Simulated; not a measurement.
Computed results, one entry a study.

### Angle-resolved view of the (111) face of fcc Ag (6-atom slab)

The cell holds 6 atoms: 6 Ag. Cell: a = 2.889 Å, b = 2.889 Å, c = 24.794 Å, α = 90.0°, β = 90.0°, γ = 60.0°. It derives from Ag. How the cell was made: stoichiometric; both faces alike.; then relaxed. Regions: L1, 1 atom (1 Ag); L2, 1 atom (1 Ag); L3, 1 atom (1 Ag); mid, 1 atom (1 Ag); rest, 2 atoms (2 Ag). Vacuum lies along c.

```
method                                                                        : DFT, PBEsol, plane-wave PAW, default files, scalar-relativistic
program                                                                       : unnamed code
settings of one run                                                           : cutoff 420 eV, 18×18×1 k-mesh, Fermi-Dirac occupations, smearing width 0.05 eV, photon energies (21.2, 60, 1486.7, 8047.8) eV, gaussian fwhm 0.3 eV, lorentzian fwhm at zero 0.1 eV, sample temperature 300 K, light unpolarised, analyser angle 54.7 deg from the beam (unpolarised) or the polarisation (linear), emission gaussian fwhm 0.2 eV, DOS method Gaussian, spectral half width 0.08 eV, supercell matrix ([1, 0, 0], [0, 1, 0], [0, 0, 1]), paw
cost                                                                          : 2 runs, 24 s in all on 4 threads of Arm Neoverse V1, shared host (the runs of this entry)
notes                                                                         : The program’s warnings: gradients without spin orbit and xc potential rough in thin density. Papers on this face give 4.48 to 4.72 eV, so a single measurement carries that much doubt. Spin–orbit coupling is left out, which matters for the heavy atoms here.
work function                                                                 : 4.59 eV
states held at the top                                                        : -2.61 eV at M (50 % on each face)
Ag 4d centre of the filled part above −10 eV, from the plotted curve, layer 1 : -4.08 eV
Ag 4d centre of the filled part above −10 eV, from the plotted curve, layer 3 : -4.32 eV
Ag 4d centre of the filled part above −10 eV, from the plotted curve, middle  : -4.32 eV
```

The Fermi level of the (111) face of fcc Ag (6-atom slab) lies 4.59 eV below the vacuum. 1 level of weight over 0.3 between −3.0 and 3.0 eV at the labelled points keeps to the outer layers (over 36 % in the top region, under 6 % in the middle), as surface states do (in so thin a slab a quantum-well level with a node in the middle can look the same); it lies at -2.61 eV (M).

[Logs are printed without paths, hosts, clocks, repeated set-up lines and the standing remarks that a program may print on its own settings, such as how far it seeks lower states.]

[Hosts, paths, dates, database ids (printed as entryN), source tags and the programs' standing remarks are cut or masked in the printed files.]

[Maps of the electrostatic potential energy from the program leave out the sawtooth potential of an applied field or a dipole correction, so their vacuum need not be flat; work functions include it.]
